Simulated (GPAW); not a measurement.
**ZnGeP2 (I-42d): changed settings of a GW run in GPAW**

Aim: change inputs of a GW run on ZnGeP2 (I-42d) and see what moves.

Main program and level: GPAW 26.7.0; PBE and many-body steps on it, plane waves.

The database entry behind the starting cell differs from later determinations by our own check (c about 0.5 % long), so it need not match the best structure at ambient conditions.

## Step 1: The structure

It takes space group I-42d (No. 122, tetragonal). Conventional cell: a = 5.460 Å, b = 5.460 Å, c = 10.760 Å, α = 90.00°, β = 90.00°, γ = 90.00°. Nearest to Zn lie 4 P at 2.40 Å. Nearest to Ge lie 4 P at 2.31 Å. P has 2 Ge at 2.31 Å and 2 Zn at 2.40 Å nearest. Farther neighbours are not listed.

Coordinates:

```cif
data_structure
_symmetry_space_group_name_H-M 'I-42d'
_symmetry_Int_Tables_number 122
_cell_length_a 5.4600
_cell_length_b 5.4600
_cell_length_c 10.7600
_cell_angle_alpha 90.000
_cell_angle_beta 90.000
_cell_angle_gamma 90.000
_cell_volume 320.77
loop_
_atom_site_label
_atom_site_type_symbol
_atom_site_symmetry_multiplicity
_atom_site_Wyckoff_symbol
_atom_site_fract_x
_atom_site_fract_y
_atom_site_fract_z
_atom_site_occupancy
Zn1 Zn 4 a 0.00000 0.00000 0.00000 1
Ge1 Ge 4 b 0.50000 0.50000 0.00000 1
P1 P 8 d 0.26400 0.25000 0.12500 1
```

The cell and positions come from the Crystallography Open Database and are kept as given unless a step says otherwise.

## Step 2: Base

This step: GPAW 26.7.0; G0W0 on PBE, plane waves, PAW.

G0W0 replaces the xc potential by the self-energy, built once from these orbitals. Only a window of levels is corrected, while the sums run over the empty bands that the input names.

The input, run.py:

```python
import json
import numpy as np
from gpaw.mpi import world
from gpaw.response.g0w0 import G0W0

gw = G0W0('full.gpw',
    filename='gw',
    kpts=[0, 11],
    bands=(24, 28),
    ecut=50,
    nbands=128,
    integrate_gamma='WS',
    mpa={'npoles': 4, 'wrange': [0, 40], 'varpi': 20.0, 'eta0': 0.01, 'eta_rest': 1.0, 'alpha': 1})
gw.calculate()
res = {mode: {k: v for k, v in r.items() if k != 'sigma_eskwn'}
       for mode, r in gw.all_results.items()}

if world.rank == 0:
    with open('result.json', 'w') as f:
        json.dump(res, f, default=lambda x: x.tolist())
```

Run with:

```console
> mpirun -n 4 gpaw python run.py
```

Numbers of over 12 decimals in the logs are rounded to 6 here.

What it wrote:

```text
Using integrator: PointIntegrator
FrequencyGridDescriptor(from 0.000+0.010j to 40.000+20.000j eV, 8 points)
Nonperiodic BCs:  [False False False]
Using integrator: PointIntegrator
FrequencyGridDescriptor(from 0.000+0.010j to 40.000+20.000j eV, 8 points)
Nonperiodic BCs:  [False False False]
  ___  _ _ _
 |   || | | |
 | | || | | |
 |__ ||_____|
 |___|

BZ k-points: Symmetries present (total): 4

  [... matrices ...]
64 k-points: 4 x 4 x 4 Monkhorst-Pack grid + [1/8,1/8,1/8]
14 k-points in the irreducible part of the Brillouin zone
       k-points in crystal coordinates                weights
   0:     0.00000000    0.00000000    0.00000000          1/64
   1:     0.25000000   -0.25000000    0.00000000          4/64
   2:     0.25000000   -0.25000000    0.25000000          4/64
   3:     0.25000000    0.00000000    0.00000000          8/64
   4:     0.25000000    0.25000000   -0.25000000          2/64
   5:     0.25000000    0.25000000    0.25000000          2/64
   6:     0.50000000    0.00000000    0.25000000          8/64
   7:     0.50000000    0.00000000    0.50000000          4/64
   8:     0.50000000    0.25000000    0.00000000          8/64
   9:     0.50000000    0.25000000    0.25000000          8/64
          ...
  13:     0.50000000    0.50000000    0.50000000          1/64

Distributing spins, k-points and bands (1 x 2 x 4) over 4 processes
Number of blocks: 1

Quasi particle states:
k-points (IBZ indices): [0, 11]
Band range: (24, 28)
  [... matrices ...]
Computational parameters:
Plane wave cut-off: 50 eV
Number of bands: 128
Coulomb cutoff: None
Broadening: 0.1 eV

fxc modes: GW
Kernel: RPA
Using multipole approximation:
  Number of poles: 4
  Energy range: Re(E[-1]) = 1.470 Hartree
  Imaginary range: Im(E[-1]) = 0.735 Hartree
  Imaginary shift: Im(E[1]) = 0.037 Hartree
  Imaginary Origin shift: Im(E[0])= 0.000 Hartree
Summing all q:

Calculating screened Coulomb potential
No Coulomb truncation
FrequencyGridDescriptor(from 0.000+0.010j to 40.000+20.000j eV, 8 points)
Removing empty qpoint cache files...

Calculating chi0 body with:
    Ground state adapter containing:
    Number of spins: 1
    Number of kpoints: 64
    Number of irreducible kpoints: 14
    Number of completely occupied states: 26
    Number of partially occupied states: 26
    Occupied states memory: 25.390625 M / cpu

    Linear response parametrization:
    q_c: [0.0, 0.0, 0.0]
    Number of frequency points: 8
    Planewave cutoff: 50.0
    Number of bands: 128
    Number of planewaves: 123
    Broadening (eta): 1e-06
    comm.size: 4
    kncomm.size: 4
    blockcomm.size: 1

    Memory estimate of potentially large arrays:
        chi0_wGG: 1.846802 M / cpu
Integrating chi0 body.

Symmetries of q_c:
    Direct symmetries (Uq -> q): 4
    Indirect symmetries (TUq -> q): 4
In total 8 allowed symmetries.

  [... matrices ...]
14 groups of equivalent kpoints. 78.125% reduction.

Integral kind: response function
Integrating chi0 head and wings.

Symmetries of q_c:
    Direct symmetries (Uq -> q): 4
    Indirect symmetries (TUq -> q): 4
In total 8 allowed symmetries.

  [... matrices ...]
14 groups of equivalent kpoints. 78.125% reduction.

Integral kind: response function wings

Calculating chi0 body with:
    Ground state adapter containing:
    Number of spins: 1
    Number of kpoints: 64
    Number of irreducible kpoints: 14
    Number of completely occupied states: 26
    Number of partially occupied states: 26
    Occupied states memory: 25.390625 M / cpu

    Linear response parametrization:
[... the further q-points ...]

Results:
f:      Occupation numbers
eps:     KS-eigenvalues [eV]
vxc:     KS vxc [eV]
exx:     Exact exchange [eV]
sigma:   Self-energies [eV]
dsigma:  Self-energy derivatives
Z:       Renormalization factors
qp:      QP-energies [eV]

k-point 0 (0): (0.000, 0.000, 0.000)                GW
band       f     eps     vxc     exx   sigma  dsigma       Z      qp
                                                                   GW
  24   1.000   5.136 -16.003 -17.754   1.696  -0.302   0.768   5.094
  25   1.000   5.193 -16.032 -17.816   1.707  -0.302   0.768   5.133
  26   0.000   6.701 -15.485 -11.218  -3.050  -0.285   0.778   7.647
  27   0.000   6.706 -11.209  -7.635  -3.214  -0.264   0.791   6.991

k-point 1 (11): (0.500, 0.500, 0.000)                GW
band       f     eps     vxc     exx   sigma  dsigma       Z      qp
                                                                   GW
  24   1.000   4.533 -15.266 -17.525   2.087  -0.315   0.761   4.402
  25   1.000   4.533 -15.266 -17.525   2.087  -0.315   0.761   4.402
  26   0.000   6.594 -14.017 -10.096  -3.002  -0.281   0.781   7.313
  27   0.000   6.594 -14.017 -10.096  -3.002  -0.281   0.781   7.313
```

Wall time 8 min (4 MPI ranks of Arm Neoverse V1, shared host); peak memory 3.5 GiB; 32 min of CPU time.

Numbers from this step:

```yaml
g0w0_gap_on_the_points_computed: 1.857 eV
least_direct_g0w0_gap_on_the_computed_points: 1.857 eV
z_at_the_valence_top: 0.7679
z_at_the_conduction_bottom: 0.7909
starting_gap_on_the_mesh: 1.402 eV
k_of_the_valence_top: 0, 0, 0
k_of_the_conduction_bottom: 0, 0, 0
```

The gap on the mesh goes from 1.40 eV to 1.86 eV, a correction of +0.46 eV.

## Step 3: Number of poles

run.py, as its differences from that of step 2:

```diff
@@ -12,3 +12,3 @@
     integrate_gamma='WS',
-    mpa={'npoles': 4, 'wrange': [0, 40], 'varpi': 20.0, 'eta0': 0.01, 'eta_rest': 1.0, 'alpha': 1})
+    mpa={'npoles': 3, 'wrange': [0, 30], 'varpi': 20.0, 'eta0': 0.01, 'eta_rest': 1.0, 'alpha': 1})
 gw.calculate()
```

Run with:

```console
> mpirun -n 4 gpaw python run.py
```

What it wrote:

```text
Using integrator: PointIntegrator
FrequencyGridDescriptor(from 0.000+0.010j to 30.000+20.000j eV, 6 points)
Nonperiodic BCs:  [False False False]
Using integrator: PointIntegrator
FrequencyGridDescriptor(from 0.000+0.010j to 30.000+20.000j eV, 6 points)
Nonperiodic BCs:  [False False False]
  ___  _ _ _
 |   || | | |
 | | || | | |
 |__ ||_____|
 |___|

BZ k-points: Symmetries present (total): 4

  [... matrices ...]
64 k-points: 4 x 4 x 4 Monkhorst-Pack grid + [1/8,1/8,1/8]
14 k-points in the irreducible part of the Brillouin zone
       k-points in crystal coordinates                weights
   0:     0.00000000    0.00000000    0.00000000          1/64
   1:     0.25000000   -0.25000000    0.00000000          4/64
   2:     0.25000000   -0.25000000    0.25000000          4/64
[...]
9:     0.50000000    0.25000000    0.25000000          8/64
          ...
  13:     0.50000000    0.50000000    0.50000000          1/64

Distributing spins, k-points and bands (1 x 2 x 4) over 4 processes
Number of blocks: 1

Quasi particle states:
k-points (IBZ indices): [0, 11]
Band range: (24, 28)
  [... matrices ...]
Computational parameters:
Plane wave cut-off: 50 eV
Number of bands: 128
Coulomb cutoff: None
Broadening: 0.1 eV

fxc modes: GW
Kernel: RPA
Using multipole approximation:
  Number of poles: 3
  Energy range: Re(E[-1]) = 1.102 Hartree
  Imaginary range: Im(E[-1]) = 0.735 Hartree
  Imaginary shift: Im(E[1]) = 0.037 Hartree
  Imaginary Origin shift: Im(E[0])= 0.000 Hartree
Summing all q:

Calculating screened Coulomb potential
No Coulomb truncation
FrequencyGridDescriptor(from 0.000+0.010j to 30.000+20.000j eV, 6 points)
Removing empty qpoint cache files...

Calculating chi0 body with:
    Ground state adapter containing:
    Number of spins: 1
[...]
Number of frequency points: 6
    Planewave cutoff: 50.0
    Number of bands: 128
    Number of planewaves: 123
    Broadening (eta): 1e-06
    comm.size: 4
    kncomm.size: 4
    blockcomm.size: 1

    Memory estimate of potentially large arrays:
        chi0_wGG: 1.385101 M / cpu
Integrating chi0 body.

Symmetries of q_c:
    Direct symmetries (Uq -> q): 4
    Indirect symmetries (TUq -> q): 4
In total 8 allowed symmetries.

  [... matrices ...]
14 groups of equivalent kpoints. 78.125% reduction.

Integral kind: response function
Integrating chi0 head and wings.

Symmetries of q_c:
    Direct symmetries (Uq -> q): 4
    Indirect symmetries (TUq -> q): 4
In total 8 allowed symmetries.

  [... matrices ...]
14 groups of equivalent kpoints. 78.125% reduction.

Integral kind: response function wings

Calculating chi0 body with:
    Ground state adapter containing:
    Number of spins: 1
    Number of kpoints: 64
    Number of irreducible kpoints: 14
    Number of completely occupied states: 26
    Number of partially occupied states: 26
    Occupied states memory: 25.390625 M / cpu

    Linear response parametrization:
[... the further q-points ...]

Results:
f:      Occupation numbers
eps:     KS-eigenvalues [eV]
vxc:     KS vxc [eV]
exx:     Exact exchange [eV]
sigma:   Self-energies [eV]
dsigma:  Self-energy derivatives
Z:       Renormalization factors
qp:      QP-energies [eV]

k-point 0 (0): (0.000, 0.000, 0.000)                GW
band       f     eps     vxc     exx   sigma  dsigma       Z      qp
                                                                   GW
  24   1.000   5.136 -16.003 -17.754   1.690  -0.293   0.774   5.089
  25   1.000   5.193 -16.032 -17.816   1.700  -0.293   0.773   5.128
  26   0.000   6.701 -15.485 -11.218  -3.045  -0.277   0.783   7.657
[...]
k-point 1 (11): (0.500, 0.500, 0.000)                GW
band       f     eps     vxc     exx   sigma  dsigma       Z      qp
                                                                   GW
[...]
26   0.000   6.594 -14.017 -10.096  -2.997  -0.272   0.786   7.321
  27   0.000   6.594 -14.017 -10.096  -2.997  -0.272   0.786   7.321
```

Elapsed: 7.7 min, on 4 MPI ranks; peak memory 3.5 GiB.

This step gave:

| Item | Value |
| --- | --- |
| G0W0 gap on the points computed | 1.867 eV |
| least direct G0W0 gap on the computed points | 1.867 eV |
| Z at the valence top | 0.7733 |
| Z at the conduction bottom | 0.7964 |
| starting gap on the mesh | 1.402 eV |
| k of the valence top | 0, 0, 0 |
| k of the conduction bottom | 0, 0, 0 |

Against G0W0 in GPAW (4×4×4 mesh, 128 bands, screening to 50 eV, multipole), the gap moves by +0.010 eV.

## Step 4: Side by side

Times are wall times on 4 MPI ranks of Arm Neoverse V1, shared host, good to a factor of about two.

| run | mesh | bands | screening cutoff (eV) | DFT gap (eV) | gap on the mesh (eV) | direct (eV) | time |
| --- | --- | --- | --- | --- | --- | --- | --- |
| base | 4×4×4 | 128 | 50 | 1.402 | 1.857 | 1.857 | 8 min |
| number of poles | 4×4×4 | 128 | 50 | 1.402 | 1.867 | 1.867 | 7.7 min |

## Step 5: Outcome

| Quantity | Value |
| --- | --- |
| base | 1.857 eV |
| number of poles | 1.867 eV |
| known limits | not at the basis limit; no spin-orbit coupling |

**Reading.** Number of poles: +0.010 eV against base. Bands and cutoff are finite, so the gap is not at the basis limit. The miss can reach some tenths of an eV and take either sign; the mesh is an error of its own. These stock PAW sets were not made for GW; the filled d or f shell of Ge lies in the frozen core, which bears on start and correction. In the G0W0 runs levels were corrected at 2 k points alone, so a gap called «on the mesh» is the least over those, and an edge elsewhere would be missed. The many-body steps are scalar-relativistic: spin-orbit coupling is not in them.

[Paths, hosts, dates, memory and timing lines, banners, echoed tables and standing remarks are left out of the program output.]

[Logs are printed without paths, hosts, clocks, repeated set-up lines and the standing remarks that a program may print on its own settings, such as how far it seeks lower states.]

[Runs of the session that timed out or met a known fault of the program may be left out.]

[Hosts, paths, dates, database ids (printed as entryN), source tags and the programs' standing remarks are cut or masked in the printed files.]
